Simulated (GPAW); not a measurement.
**Li2HN (R3m): G0W0 on several meshes in GPAW**

Aim: the GW shift of Li2HN (R3m) against the k mesh.

Calculated with GPAW 26.7.0; LDA and many-body steps on it, plane waves.

**1. The starting structure**

It takes space group R3m (No. 160, trigonal). The conventional cell has a = 3.603 Å, b = 3.603 Å, c = 9.097 Å, α = 90.00°, β = 90.00°, γ = 120.00°. Li has 1 H at 1.76 Å and 3 N at 2.09 Å nearest. Nearest to Li lie 4 N at 2.07 to 2.29 Å and 3 H at 2.08 Å. H has 1 N at 1.03 Å and 4 Li at 1.76 to 2.08 Å nearest. N has 1 H at 1.03 Å and 7 Li at 2.07 to 2.29 Å nearest. Farther neighbours and most contacts between anions are not listed.

As a file:

```xyz
4
Lattice="1.8016 1.0401 3.0323 -1.8016 1.0401 3.0323 0.0000 -2.0803 3.0323" Properties=species:S:1:pos:R:3 pbc="T T T"
Li    0.0000    0.0000    2.5673
Li    0.0000    0.0000    6.7977
H     0.0000    0.0000    0.8052
N     0.0000    0.0000    8.8698
```

The cell and positions are those that the Materials Project relaxed with its own functionals (PBE, PBE+U or r2SCAN), kept fixed.

**2. Empty states on the mesh, 4×4×4 mesh, 228 bands**

This step: GPAW 26.7.0; DFT, LDA, plane waves, PAW.

The sums over transitions need many empty states on a uniform mesh; this step solves for them.

Input file run.py:

```python
import json
import numpy as np
from gpaw.mpi import world
from gpaw import GPAW

calc = GPAW('gs.gpw').fixed_density(kpts={'size': (4, 4, 4), 'gamma': True},
    parallel={'domain': 1, 'band': 1},
    txt='nscf.txt')
calc.diagonalize_full_hamiltonian(nbands=228)
calc.write('full.gpw', mode='all')
res = {}
kpts = calc.get_ibz_k_points()
res['kpts'] = kpts
res['eigenvalues'] = [calc.get_eigenvalues(kpt=k) for k in range(len(kpts))]
res['n_electrons'] = calc.get_number_of_electrons()

if world.rank == 0:
    with open('result.json', 'w') as f:
        json.dump(res, f, default=lambda x: x.tolist())
```

On the command line:

```bash
$ mpirun -n 4 gpaw python run.py
```

Numbers of over 12 decimals in the logs are rounded to 6 here.

Output:

```text
Diagonalizing LCAO Hamiltonian
Converting LCAO to pw mode
convergence criteria:
- Maximum integral of absolute [eigenst]ate change: 4e-08 eV^2 / valence electron
maximum number of iterations: 100

SCF iterations
|iter     |     time |      energy | eigst |  dens |
|iter:   1|  |             | +1.20 |       |
|iter:   2|  |             | -1.04 |       |
|iter:   3|  |             | -2.71 |       |
|iter:   4|  |             | -4.46 |       |
|iter:   5|  |             | -5.83 |       |
|iter:   6|  |             | -7.37 |       |
|iter:   7|  |             | -8.01c|       |
SCF steps: 7
  __  _  _
 | _ |_)|_||  |
 |__||  | ||/\| - 26.7.0

Input parameters:
  mode=PW(ecut=600.0),
  convergence={'density': 1e-06, 'bands': -3},
  gpts=array([21, 21, 21]),
  kpts=MonkhorstPack(size=(4, 4, 4), gamma=True),
  maxiter=100,
  nbands=12,
  occupations=Occupations(name='fermi-dirac', width=0.001, fixmagmom=False),
  parallel={'domain': 1, 'band': 1},
  xc=XC(name='LDA')
Matrix size: 1140x1140
# Writing to full.gpw (mode='all')
  [... matrices ...]

timing:  # [seconds]
  Total: 7.027  # ━━━━━━━━━━━━━━━━━━━━━━━━━━━━━━━━━━━━━━━━━━━━━━━━━━━━━━━━━━━
```

Elapsed: 9.8 s, on 4 MPI ranks of Arm Neoverse V2, shared host; peak memory 1.1 GiB; 39 s of CPU time.

This step gave:

```yaml
gap: 2.419 eV
k_of_the_valence_top: 0, 0, 0
k_of_the_conduction_bottom: 0, 0, 0
least_direct_gap: 2.419 eV
k_points_computed: 13
lowest_point_of_the_top_converged_band_above_the_valence_top: 192.5220 eV
```

On this mesh the gap is 2.419 eV.

**3. 4×4×4**

G0W0 replaces the xc potential by the self-energy, built once from these orbitals. Only a window of levels is corrected, while the sums run over the empty bands that the input names.

This step: G0W0 on LDA, plane waves, PAW.

Input file run.py:

```python
import json
import numpy as np
from gpaw.mpi import world
from gpaw.response.g0w0 import G0W0

gw = G0W0('full.gpw',
    filename='gw',
    kpts=[0],
    bands=(2, 6),
    ecut=60,
    nbands=35,
    integrate_gamma='WS',
    ppa=True)
gw.calculate()
res = {mode: {k: v for k, v in r.items() if k != 'sigma_eskwn'}
       for mode, r in gw.all_results.items()}

if world.rank == 0:
    with open('result.json', 'w') as f:
        json.dump(res, f, default=lambda x: x.tolist())
```

On the command line:

```bash
$ mpirun -n 4 gpaw python run.py
```

Output:

```text
Using integrator: PointIntegrator
FrequencyGridDescriptor(from 0.000+0.000j to 0.000+27.211j eV, 2 points)
Nonperiodic BCs:  [False False False]
Using integrator: PointIntegrator
FrequencyGridDescriptor(from 0.000+0.000j to 0.000+27.211j eV, 2 points)
Nonperiodic BCs:  [False False False]
  ___  _ _ _
 |   || | | |
 | | || | | |
 |__ ||_____|
 |___|

BZ k-points: Symmetries present (total): 6

  [... matrices ...]
64 k-points: 4 x 4 x 4 Monkhorst-Pack grid + [1/8,1/8,1/8]
13 k-points in the irreducible part of the Brillouin zone
       k-points in crystal coordinates                weights
   0:     0.00000000    0.00000000    0.00000000          1/64
   1:     0.25000000    0.00000000   -0.25000000          6/64
   2:     0.25000000    0.00000000    0.00000000          6/64
   3:     0.25000000    0.25000000   -0.25000000          6/64
   4:     0.25000000    0.25000000    0.00000000          6/64
   5:     0.25000000    0.25000000    0.25000000          2/64
   6:     0.50000000    0.00000000    0.00000000          3/64
   7:     0.50000000    0.25000000   -0.25000000          6/64
   8:     0.50000000    0.25000000    0.00000000         12/64
   9:     0.50000000    0.25000000    0.25000000          6/64
          ...
  12:     0.50000000    0.50000000    0.50000000          1/64

Distributing spins, k-points and bands (1 x 1 x 4) over 4 processes
Number of blocks: 1

Quasi particle states:
k-points (IBZ indices): [0]
Band range: (2, 6)
  [... matrices ...]
Computational parameters:
Plane wave cut-off: 60 eV
Number of bands: 35
Coulomb cutoff: None
Broadening: 0.1 eV

fxc modes: GW
Kernel: RPA
Using Godby-Needs plasmon-pole approximation:
  Fitting energy: i*E0, E0 = 1.000 Hartree
Summing all q:

Calculating screened Coulomb potential
No Coulomb truncation
FrequencyGridDescriptor(from 0.000+0.000j to 0.000+27.211j eV, 2 points)
Removing empty qpoint cache files...

Calculating chi0 body with:
    Ground state adapter containing:
    Number of spins: 1
    Number of kpoints: 64
    Number of irreducible kpoints: 13
    Number of completely occupied states: 4
    Number of partially occupied states: 4
    Occupied states memory: 0.565247 M / cpu

    Linear response parametrization:
    q_c: [0.0, 0.0, 0.0]
    Number of frequency points: 2
    Planewave cutoff: 60.0
    Number of bands: 35
    Number of planewaves: 27
    Broadening (eta): 1e-06
    comm.size: 4
    kncomm.size: 4
    blockcomm.size: 1

    Memory estimate of potentially large arrays:
        chi0_wGG: 0.022247 M / cpu
Integrating chi0 body.

Symmetries of q_c:
    Direct symmetries (Uq -> q): 6
    Indirect symmetries (TUq -> q): 6
In total 12 allowed symmetries.

  [... matrices ...]
13 groups of equivalent kpoints. 79.6875% reduction.

Integral kind: response function
Integrating chi0 head and wings.

Symmetries of q_c:
    Direct symmetries (Uq -> q): 6
    Indirect symmetries (TUq -> q): 6
In total 12 allowed symmetries.

  [... matrices ...]
13 groups of equivalent kpoints. 79.6875% reduction.

Integral kind: response function wings

Calculating chi0 body with:
    Ground state adapter containing:
    Number of spins: 1
    Number of kpoints: 64
    Number of irreducible kpoints: 13
    Number of completely occupied states: 4
    Number of partially occupied states: 4
    Occupied states memory: 0.565247 M / cpu

[... the further q-points ...]

Results:
f:      Occupation numbers
eps:     KS-eigenvalues [eV]
vxc:     KS vxc [eV]
exx:     Exact exchange [eV]
sigma:   Self-energies [eV]
dsigma:  Self-energy derivatives
Z:       Renormalization factors
qp:      QP-energies [eV]

k-point 0 (0): (0.000, 0.000, 0.000)                GW
band       f     eps     vxc     exx   sigma  dsigma       Z      qp
                                                                   GW
   2   1.000   1.493 -16.767 -20.555   3.266  -0.284   0.779   1.087
   3   1.000   1.493 -16.767 -20.555   3.266  -0.284   0.779   1.086
   4   0.000   3.912 -11.212  -6.654  -3.303  -0.217   0.822   4.943
   5   0.000   8.139  -9.635  -4.160  -3.669  -0.214   0.824   9.627
```

Wall time 7.8 s (4 MPI ranks); peak memory 0.83 GiB; 31 s of CPU time.

Numbers from this step:

| Property | Result |
| --- | --- |
| G0W0 gap on the points computed | 3.857 eV |
| least direct G0W0 gap on the computed points | 3.857 eV |
| Z at the valence top | 0.7789 |
| Z at the conduction bottom | 0.8220 |
| starting gap on the mesh | 2.419 eV |
| k of the valence top | 0, 0, 0 |
| k of the conduction bottom | 0, 0, 0 |

The gap on the mesh goes from 2.42 eV to 3.86 eV, a correction of +1.44 eV.

**4. Empty states on the mesh, 6×6×6 mesh, 45 bands**

This step: DFT, LDA, plane waves, PAW.

Input file run.py:

```python
import json
import numpy as np
from gpaw.mpi import world
from gpaw import GPAW

calc = GPAW('gs.gpw').fixed_density(kpts={'size': (6, 6, 6), 'gamma': True},
    nbands=52,
    convergence={'bands': 45},
    txt='nscf.txt')
calc.write('full.gpw', mode='all')
res = {}
kpts = calc.get_ibz_k_points()
res['kpts'] = kpts
res['eigenvalues'] = [calc.get_eigenvalues(kpt=k) for k in range(len(kpts))]
res['n_electrons'] = calc.get_number_of_electrons()

if world.rank == 0:
    with open('result.json', 'w') as f:
        json.dump(res, f, default=lambda x: x.tolist())
```

On the command line:

```bash
$ mpirun -n 4 gpaw python run.py
```

Output:

```text
Diagonalizing LCAO Hamiltonian
Converting LCAO to pw mode
convergence criteria:
- Maximum integral of absolute [eigenst]ate change: 4e-08 eV^2 / valence electron
maximum number of iterations: 100

SCF iterations
|iter     |     time |      energy | eigst |  dens |
|iter:   1|  |             | +4.27 |       |
|iter:   2|  |             | +3.00 |       |
|iter:   3|  |             | +1.92 |       |
[...]
|iter:  11|  |             | -6.82 |       |
|iter:  12|  |             | -7.32 |       |
|iter:  13|  |             | -7.81c|       |
SCF steps: 13
  __  _  _
 | _ |_)|_||  |
 |__||  | ||/\| - 26.7.0

Input parameters:
  mode=PW(ecut=600.0),
  convergence={'bands': 45},
  gpts=array([21, 21, 21]),
  kpts=MonkhorstPack(size=(6, 6, 6), gamma=True),
  maxiter=100,
  nbands=52,
  occupations=Occupations(name='fermi-dirac', width=0.001, fixmagmom=False),
  parallel={},
  xc=XC(name='LDA')
# Writing to full.gpw (mode='all')
  [... matrices ...]

timing:  # [seconds]
  Total: 0.035  # ━━━━━━━━━━━━━━━━━━━━━━━━━━━━━━━━━━━━━━━━━━━━━━━━━━━━━━━━━━━
```

Run time: 12 s. Hardware: 4 MPI ranks; peak memory 0.67 GiB.

Numbers from this step:

```
gap                                                           : 2.419 eV
k of the valence top                                          : 0, 0, 0
k of the conduction bottom                                    : 0, 0, 0
least direct gap                                              : 2.419 eV
k points computed                                             : 32
lowest point of the top converged band, above the valence top : 55.3769 eV
```

On this mesh the gap is 2.419 eV.

**5. 6×6×6**

This step: G0W0 on LDA, plane waves, PAW.

Input file run.py:

```python
import json
import numpy as np
from gpaw.mpi import world
from gpaw.response.g0w0 import G0W0

gw = G0W0('full.gpw',
    filename='gw',
    kpts=[0],
    bands=(2, 6),
    ecut=60,
    nbands=35,
    integrate_gamma='WS',
    ppa=True)
gw.calculate()
res = {mode: {k: v for k, v in r.items() if k != 'sigma_eskwn'}
       for mode, r in gw.all_results.items()}

if world.rank == 0:
    with open('result.json', 'w') as f:
        json.dump(res, f, default=lambda x: x.tolist())
```

On the command line:

```bash
$ mpirun -n 4 gpaw python run.py
```

Output:

```text
Using integrator: PointIntegrator
FrequencyGridDescriptor(from 0.000+0.000j to 0.000+27.211j eV, 2 points)
Nonperiodic BCs:  [False False False]
Using integrator: PointIntegrator
FrequencyGridDescriptor(from 0.000+0.000j to 0.000+27.211j eV, 2 points)
Nonperiodic BCs:  [False False False]
  ___  _ _ _
 |   || | | |
 | | || | | |
 |__ ||_____|
 |___|

BZ k-points: Symmetries present (total): 6

  [... matrices ...]
216 k-points: 6 x 6 x 6 Monkhorst-Pack grid + [1/12,1/12,1/12]
32 k-points in the irreducible part of the Brillouin zone
       k-points in crystal coordinates                weights
   0:     0.00000000    0.00000000    0.00000000          1/216
   1:     0.16666667    0.00000000   -0.16666667          6/216
   2:     0.16666667    0.00000000    0.00000000          6/216
[...]
9:     0.33333333    0.00000000    0.00000000          6/216
          ...
  31:     0.50000000    0.50000000    0.50000000          1/216

Distributing spins, k-points and bands (1 x 1 x 4) over 4 processes
Number of blocks: 1

Quasi particle states:
k-points (IBZ indices): [0]
Band range: (2, 6)
  [... matrices ...]
Computational parameters:
Plane wave cut-off: 60 eV
Number of bands: 35
Coulomb cutoff: None
Broadening: 0.1 eV

fxc modes: GW
Kernel: RPA
Using Godby-Needs plasmon-pole approximation:
  Fitting energy: i*E0, E0 = 1.000 Hartree
Summing all q:

Calculating screened Coulomb potential
No Coulomb truncation
FrequencyGridDescriptor(from 0.000+0.000j to 0.000+27.211j eV, 2 points)
Removing empty qpoint cache files...

Calculating chi0 body with:
    Ground state adapter containing:
    Number of spins: 1
    Number of kpoints: 216
    Number of irreducible kpoints: 32
    Number of completely occupied states: 4
    Number of partially occupied states: 4
    Occupied states memory: 0.565247 M / cpu

    Linear response parametrization:
    q_c: [1.3877787807814457e-17, 1.3877787807814457e-17, 1.3877787807814457e-17]
    Number of frequency points: 2
    Planewave cutoff: 60.0
    Number of bands: 35
    Number of planewaves: 27
    Broadening (eta): 1e-06
    comm.size: 4
    kncomm.size: 4
    blockcomm.size: 1

    Memory estimate of potentially large arrays:
        chi0_wGG: 0.022247 M / cpu
Integrating chi0 body.

Symmetries of q_c:
    Direct symmetries (Uq -> q): 6
    Indirect symmetries (TUq -> q): 6
In total 12 allowed symmetries.

  [... matrices ...]
32 groups of equivalent kpoints. 85.185185% reduction.

Integral kind: response function
Integrating chi0 head and wings.

Symmetries of q_c:
    Direct symmetries (Uq -> q): 6
    Indirect symmetries (TUq -> q): 6
In total 12 allowed symmetries.

  [... matrices ...]
32 groups of equivalent kpoints. 85.185185% reduction.

Integral kind: response function wings

Calculating chi0 body with:
    Ground state adapter containing:
    Number of spins: 1
    Number of kpoints: 216
    Number of irreducible kpoints: 32
    Number of completely occupied states: 4
    Number of partially occupied states: 4
[... the further q-points ...]

Results:
f:      Occupation numbers
eps:     KS-eigenvalues [eV]
vxc:     KS vxc [eV]
exx:     Exact exchange [eV]
sigma:   Self-energies [eV]
dsigma:  Self-energy derivatives
Z:       Renormalization factors
qp:      QP-energies [eV]

k-point 0 (0): (0.000, 0.000, 0.000)                GW
band       f     eps     vxc     exx   sigma  dsigma       Z      qp
                                                                   GW
   2   1.000   1.493 -16.767 -20.508   3.227  -0.283   0.779   1.092
   3   1.000   1.493 -16.767 -20.508   3.226  -0.283   0.779   1.091
   4   0.000   3.912 -11.212  -6.718  -3.250  -0.215   0.823   4.936
   5   0.000   8.139  -9.635  -4.168  -3.653  -0.212   0.825   9.636
```

It took 40 s on 4 MPI ranks; peak memory 0.83 GiB; 2.6 min of CPU time.

Numbers from this step:

```
G0W0 gap on the points computed              : 3.845 eV
least direct G0W0 gap on the computed points : 3.845 eV
Z at the valence top                         : 0.7793
Z at the conduction bottom                   : 0.8232
starting gap on the mesh                     : 2.419 eV
k of the valence top                         : 0, 0, 0
k of the conduction bottom                   : 0, 0, 0
```

Against G0W0 in GPAW (4×4×4 mesh, 35 bands, screening to 60 eV, Godby-Needs plasmon pole), the gap moves by −0.012 eV.

**6. The runs together**

Times are wall times on 4 MPI ranks of Arm Neoverse V2, shared host, good to a factor of about two.

| run | mesh | bands | screening cutoff (eV) | DFT gap (eV) | gap on the mesh (eV) | direct (eV) | time |
| --- | --- | --- | --- | --- | --- | --- | --- |
| 4×4×4 | 4×4×4 | 35 | 60 | 2.419 | 3.857 | 3.857 | 7.8 s |
| 6×6×6 | 6×6×6 | 35 | 60 | 2.419 | 3.845 | 3.845 | 40 s |

**7. Summary of results**

| Quantity | Value |
| --- | --- |
| 4×4×4 | 3.857 eV |
| 6×6×6 | 3.845 eV |
| known limits | not at the basis limit; coarse k mesh |

**Reading.** 6×6×6: −0.012 eV against 4×4×4. Bands and cutoff are finite, so the gap is not at the basis limit. The miss can reach some tenths of an eV and take either sign; the mesh is an error of its own. These stock PAW sets were not made for GW. In the G0W0 runs levels were corrected at 1 k point alone, so a gap called «on the mesh» is the least over those, and an edge elsewhere would be missed. The 4×4×4 mesh is coarse for this cell, which bears on the long-range parts of exchange and screening.

[Paths, hosts, dates, memory and timing lines, banners, echoed tables and standing remarks are left out of the program output.]

[Logs are printed without paths, hosts, clocks, repeated set-up lines and the standing remarks that a program may print on its own settings, such as how far it seeks lower states.]

[Runs of the session that timed out or met a known fault of the program may be left out.]

[Hosts, paths, dates, database ids (printed as entryN), source tags and the programs' standing remarks are cut or masked in the printed files.]
